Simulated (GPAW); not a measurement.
**La L₃ ELNES/XANES of La2BiO2 (I4/mmm) from DFT**

What does one-electron theory with a core hole give for the La L₃ edge of La2BiO2 (I4/mmm)?

Method: X-ray absorption from dipole matrix elements to empty bands, plane-wave PAW LDA, without spin-orbit coupling, in GPAW 26.7.0.

**1. Set-up**

The structure is tetragonal, space group I4/mmm (No. 139). The conventional cell has a = 4.074 Å, b = 4.074 Å, c = 14.207 Å, α = 90.00°, β = 90.00°, γ = 90.00°. Bi has 8 La at 3.71 Å nearest. La has 4 O at 2.37 Å nearest. Nearest to O lie 4 La at 2.37 Å. Farther neighbours and most contacts between anions are not listed.

Coordinates:

```
Bi La O
1.0
    -2.03704    2.03704    7.10341
     2.03704   -2.03704    7.10341
     2.03704    2.03704   -7.10341
Bi La O
1 2 2
Direct
  0.00000 0.00000 0.00000
  0.33533 0.33533 0.00000
  0.66467 0.66467 0.00000
  0.25000 0.75000 0.50000
  0.75000 0.25000 0.50000
```

**2. Ground state of the crystal**

The ground state comes first: it tells whether the system has a gap, which decides how the excited electron is treated.

Input file scf.py:

```python
import numpy as np
from ase import Atoms
from ase.parallel import parprint, paropen
from gpaw import GPAW, PW, FermiDirac, Mixer, MixerDif, setup_paths
from gpaw.test import gen
setup_paths.insert(0, '.')
gen('La', name='nch2p', xcname='LDA', corehole=(2, 1, 0), write_xml=True)
from gpaw.mpi import world
world.barrier()

atoms = Atoms('BiLa2O2',
    cell=[[-2.03704185, 2.03704185, 7.10340579],
     [2.03704185, -2.03704185, 7.10340579],
     [2.03704185, 2.03704185, -7.10340579]],
    scaled_positions=[[0, 0, 0],
     [0.33532628, 0.33532628, 0],
     [0.66467372, 0.66467372, 0],
     [0.25, 0.75, 0.5],
     [0.75, 0.25, 0.5]],
    pbc=True)
atoms.calc = calc = GPAW(legacy_gpaw=True, mode=PW(500), xc='LDA', setups={1: 'nch2p'},
    kpts={'size': (7, 7, 7), 'gamma': True}, occupations=FermiDirac(0.05),
    charge=0, mixer=Mixer(0.1, 5, 50), maxiter=150,
    convergence={'density': 0.0001}, txt='scf.txt')
energy = atoms.get_potential_energy() + calc.get_reference_energy()
ef = calc.get_fermi_level()
out = dict(energy=energy, fermi=ef, forces=atoms.get_forces().tolist())
parprint(f'all-electron energy {energy:.4f} eV, Fermi level {ef:.4f} eV')
ev = np.array([[calc.get_eigenvalues(k, s) for k in range(len(calc.get_ibz_k_points()))] for s in range(calc.get_number_of_spins())])
out['homo'], out['lumo'], out['counts'] = ev[ev < ef].max(), ev[ev > ef].min(), sorted(set((ev < ef).sum((0, 2)).tolist()))
out['filled'] = (ev[:, 0] < ef).sum(1).tolist()
import json
with paropen('out.json', 'w') as f:
    json.dump(out, f)
```

Launch:

```console
> OMP_NUM_THREADS=1 mpirun -n 4 gpaw python scf.py
```

Numbers of over 12 decimals in the logs are rounded to 6 here.

The log of the run:

```text
Input parameters:
  convergence: {density: 0.0001}
  kpts: {gamma: True,
         size: (7, 7, 7)}
  maxiter: 150
  mixer: {backend: pulay,
          beta: 0.1,
          method: separate,
          nmaxold: 5,
          weight: 50}
  mode: {ecut: 500.0,
         name: pw}
  occupations: {fixmagmom: False,
                name: fermi-dirac,
                width: 0.05}
  setups: {1: nch2p}

Initialize ...

[... PAW data sets ...]

Reference energy: -1050360.473150  # eV

Spin-paired calculation

[... convergence settings ...]
Symmetries present (total): 8
  [... symmetry matrices ...]

343 k-points: 7 x 7 x 7 Monkhorst-Pack grid
40 k-points in the irreducible part of the Brillouin zone
       k-points in crystal coordinates                weights
   0:     0.00000000    0.00000000    0.00000000          1/343
   1:     0.14285714   -0.14285714    0.00000000          4/343
   2:     0.14285714   -0.14285714    0.14285714          4/343
   3:     0.14285714    0.00000000    0.00000000          8/343
   4:     0.14285714    0.14285714   -0.14285714          2/343
   5:     0.28571429   -0.28571429    0.00000000          4/343
   6:     0.28571429   -0.28571429    0.14285714          8/343
   7:     0.28571429   -0.28571429    0.28571429          4/343
   8:     0.28571429   -0.14285714    0.00000000         16/343
   9:     0.28571429   -0.14285714    0.14285714          8/343
          ...
  39:     0.42857143    0.42857143    0.42857143          8/343

Wave functions: Plane wave expansion
  Cutoff energy: 500.000 eV
  Number of coefficients (min, max): 2966, 3034
  Pulay-stress correction: 0.000000 eV/Ang^3 (de/decut=0.000000)
  Using FFTW library
  Wavefunction extrapolation:
    Improved wavefunction reuse through dual PAW basis

Occupation numbers: Fermi-Dirac:
  width: 0.0500  # eV

Eigensolver
   Davidson(niter=2)

Densities:
  Coarse grid: 40*40*40 grid
  Fine grid: 80*80*80 grid
  Total Charge: 0.000000

Density mixing:
  Method: separate
  Backend: pulay
  Linear mixing parameter: 0.1
  old densities: 5
  Width of damping distribution: 1.1
  Damping of long wavelength oscillations: 50

[... Hamiltonian set-up ...]
Number of atoms: 5
Number of atomic orbitals: 47
Number of bands in calculation: 34
Number of valence electrons: 49
Bands to converge: occupied

... initialized

Initializing position-dependent things.

Density initialized from atomic densities
Creating initial wave functions:
  34 bands from LCAO basis set

       La

       LaO

            O

       Bi

Atomic positions and initial magnetic moments

Positions:
   0 Bi     0.000000    0.000000    0.000000    ( 0.0000,  0.0000,  0.0000)
   1 La    -0.000000    0.000000    4.763917    ( 0.0000,  0.0000,  0.0000)
   2 La     0.000000   -0.000000    9.442894    ( 0.0000,  0.0000,  0.0000)
   3 O      2.037042    0.000000    3.551703    ( 0.0000,  0.0000,  0.0000)
   4 O     -0.000000    2.037042    3.551703    ( 0.0000,  0.0000,  0.0000)

Unit cell:
           periodic     x           y           z      points  spacing
  1. axis:    yes   -2.037042    2.037042    7.103406    40     0.0979
  2. axis:    yes    2.037042   -2.037042    7.103406    40     0.0979
  3. axis:    yes    2.037042    2.037042   -7.103406    40     0.0720

  Lengths:   7.665341   7.665341   7.665341
  Angles:  149.177304 149.177304  44.150389

Effective grid spacing dv^(1/3) = 0.1226

iter:   1   -44.136702
iter:   2   -41.898611   -0.68  -1.07
iter:   3   -40.297990   +0.11  -1.17
iter:   4   -40.507825   -1.11  -1.43
iter:   5   -40.388068   -1.54  -1.56
iter:   6   -40.786610   -0.37  -2.01
iter:   7   -40.341965   -1.15  -1.67
iter:   8   -40.361604   -2.00  -2.34
iter:   9   -40.361039c  -2.67  -2.43
iter:  10   -40.355031c  -2.56  -2.50
iter:  11   -40.354953c  -2.64  -2.85
iter:  12   -40.355184c  -3.36  -3.18
iter:  13   -40.355351c  -3.52  -3.18
iter:  14   -40.355138c  -3.68  -3.18
iter:  15   -40.355543c  -3.67  -3.43
iter:  16   -40.355171c  -4.50  -3.17
iter:  17   -40.355109c  -4.51  -3.48
iter:  18   -40.355100c  -4.49  -3.77
iter:  19   -40.355103c  -5.40  -4.09c
iter:  20   -40.355104c  -5.95  -4.40c
iter:  21   -40.355104c  -6.42  -4.41c
iter:  22   -40.355104c  -6.95  -4.53c
iter:  23   -40.355104c  -7.16  -4.62c
iter:  24   -40.355104c  -7.60c -4.80c

Converged after 24 iterations.

Dipole moment: (0.000000, -0.000000, -0.166737) |e|*Ang

Energy contributions relative to reference atoms: (reference = -1050360.473150)

Kinetic:        +44.064145
Potential:      -41.967463
External:        +0.000000
XC:             -40.451061
Entropy (-ST):   -0.018278
Local:           -1.991586
SIC:             +0.000000
--------------------------
Free energy:    -40.364243
Extrapolated:   -40.355104

Showing only first 2 kpts
 Kpt  Band  Eigenvalues  Occupancy
  0    22      7.29553    2.00000
  0    23      9.04877    0.00000
  0    24      9.04877    0.00000
  0    25      9.95719    0.00000

  1    22      7.29058    2.00000
  1    23      7.87206    1.99876
  1    24      8.12554    1.82076
  1    25     10.30909    0.00000

Fermi level: 8.24145

No gap
No difference between direct/indirect transitions

Forces in eV/Ang:
  0 Bi    0.00000    0.00000    0.03669
  1 La    0.00000    0.00000    0.11371
  2 La    0.00000    0.00000    0.42661
  3 O     0.00000    0.00000   -0.28893
  4 O     0.00000    0.00000   -0.28893
Scalar-relativistic atomic LDA calculation for La (Lanthanum, Z=57)
Core hole in 2p state (2p occupation: 6.0)
900 radial gridpoints.
|------------------------------------------------|
|------------------------------------------------|
[... the atom generator's iteration count ...]

Energy contributions:
-------------------------
Kinetic:    +8961.894385
XC:          -196.597652
Potential: -17248.057818
-------------------------
Total:      -8482.761085

state      eigenvalue         ekin         rmax
-----------------------------------------------
1s^2.0 : -1420.878060  1824.587568        0.016
2s^2.0 :  -226.309892   385.551451        0.091
2p^6.0 :  -203.128559   359.304706        0.073
3s^2.0 :   -48.391937   114.917104        0.261
3p^6.0 :   -40.963639   106.006970        0.255
3d^10.0:   -30.198267    97.249962        0.210
4s^2.0 :    -9.758543    34.978109        0.608
4p^6.0 :    -7.336477    30.541930        0.635
4d^10.0:    -3.816230    23.959327        0.672
5s^2.0 :    -1.434450     7.834268        1.405
5p^6.0 :    -0.826369     5.791865        1.583
5d^1.0 :    -0.117867     2.187025        2.236
6s^2.0 :    -0.140036     1.002321        3.764
-----------------------------------------------
(units: Bohr and Hartree)

Generating PAW setup
Kinetic energy of the core from tauc = 9250.729520479674
Cutoffs:
rc(s)=2.300
rc(p)=2.000
rc(d)=1.900
rc(vbar)=1.710
rc(comp)=1.900
rc(nct)=2.300

Kinetic energy of the core states: 8907.282992
Charge: 0.0
Core electrons: 46.0
Valence electrons: 11.0
Pseudo-core charge: 0.295028
Shape function alpha=2.770
Pseudo-electron charge 12.796179
state    eigenvalue         norm
--------------------------------
5s(2) :    -1.434450     1.417622
6s(2) :    -0.140036     1.051500
5p(6) :    -0.826369     1.094764
*p    :     0.173631
5d(1) :    -0.117867     0.994321
*d    :     0.882133
--------------------------------

Diagonalizing with gridspacing h=0.050

state   all-electron     PAW
-------------------------------
5s:      -1.434450    -1.435315
5p:      -0.826369    -0.827266
5d:      -0.117867    -0.118176
*f:                    0.054381
-------------------------------
all-electron energy -1050400.8283 eV, Fermi level 8.2415 eV
```

Run time: 69 s. Hardware: 4 MPI ranks of Arm Neoverse V2, shared host; peak memory 0.33 GiB.

The mesh shows no gap, so the system is treated as a metal and the core electron is put at the Fermi level (neutral cell).

**3. Reference energy of the supercell**

The photon energy needs a difference of total energies, so the cell and mesh of the coming hole run are first run without a hole.

scf.py: that of step 2 with these lines changed.

```diff
@@ -10,14 +10,29 @@
 
-atoms = Atoms('BiLa2O2',
-    cell=[[-2.03704185, 2.03704185, 7.10340579],
-     [2.03704185, -2.03704185, 7.10340579],
-     [2.03704185, 2.03704185, -7.10340579]],
+atoms = Atoms('Bi4La8O8',
+    cell=[[2.03704185, -2.03704185, -7.10340579],
+     [0, -8.1481674, 0],
+     [-8.1481674, 0, 0]],
     scaled_positions=[[0, 0, 0],
-     [0.33532628, 0.33532628, 0],
-     [0.66467372, 0.66467372, 0],
-     [0.25, 0.75, 0.5],
-     [0.75, 0.25, 0.5]],
+     [0, 0.5, 0],
+     [0, 0, 0.5],
+     [0, 0.5, 0.5],
+     [0.32934744, 0.16766314, 0.83233686],
+     [0.32934744, 0.66766314, 0.83233686],
+     [0.32934744, 0.16766314, 0.33233686],
+     [0.32934744, 0.66766314, 0.33233686],
+     [0.67065256, 0.33233686, 0.66766314],
+     [0.67065256, 0.83233686, 0.66766314],
+     [0.67065256, 0.33233686, 0.16766314],
+     [0.67065256, 0.83233686, 0.16766314],
+     [0.5, 0.125, 0.625],
+     [0.5, 0.625, 0.625],
+     [0.5, 0.125, 0.125],
+     [0.5, 0.625, 0.125],
+     [0.5, 0.875, 0.875],
+     [0.5, 0.375, 0.875],
+     [0.5, 0.875, 0.375],
+     [0.5, 0.375, 0.375]],
     pbc=True)
-atoms.calc = calc = GPAW(legacy_gpaw=True, mode=PW(500), xc='LDA', setups={1: 'nch2p'},
-    kpts={'size': (7, 7, 7), 'gamma': True}, occupations=FermiDirac(0.05),
+atoms.calc = calc = GPAW(legacy_gpaw=True, mode=PW(500), xc='LDA', setups={4: 'nch2p'},
+    kpts={'size': (3, 2, 2), 'gamma': True}, occupations=FermiDirac(0.1),
     charge=0, mixer=Mixer(0.1, 5, 50), maxiter=150,
```

The log of the run:

```text
Input parameters:
  convergence: {density: 0.0001}
  kpts: {gamma: True,
         size: (3, 2, 2)}
  maxiter: 150
  mixer: {backend: pulay,
          beta: 0.1,
          method: separate,
          nmaxold: 5,
          weight: 50}
  mode: {ecut: 500.0,
         name: pw}
  occupations: {fixmagmom: False,
                name: fermi-dirac,
                width: 0.1}
  setups: {4: nch2p}

Initialize ...

[...]
6s(2) :    -0.140036     1.051500
5p(6) :    -0.826369     1.094764
*p    :     0.173631
5d(1) :    -0.117867     0.994321
*d    :     0.882133
--------------------------------

Diagonalizing with gridspacing h=0.050

state   all-electron     PAW
-------------------------------
5s:      -1.434450    -1.435315
5p:      -0.826369    -0.827266
5d:      -0.117867    -0.118176
*f:                    0.054381
-------------------------------
all-electron energy -4201938.6801 eV, Fermi level 8.1019 eV
[key lines of the parts left out:]
Converged after 38 iterations.
Dipole moment: (-0.100348, 0.100348, 0.012475) |e|*Ang
Free energy:   -163.978764
Fermi level: 8.10190
```

The job ended after 3.1 min (4 MPI ranks; peak memory 0.44 GiB; 13 min of CPU time).

Reference energy: -4201938.680 eV with the cores included.

(Part 1 of 2 ends here.)

[Banner, clock and machine lines of the logs are left out without a mark of their own.]

[Logs are printed without paths, hosts, clocks, repeated set-up lines and the standing remarks that a program may print on its own settings, such as how far it seeks lower states.]

[Hosts, paths, dates, database ids (printed as entryN), source tags and the programs' standing remarks are cut or masked in the printed files.]

[Lists of maxima count a maximum above −3 eV only where it reaches 4 % of the highest in the window and stands out from its surroundings by 2 % of it (1.5 % where it reaches 55 %); shoulders and weaker maxima are passed over, and of the rest the first, up to two pre-edge ones and the few strongest are named.]
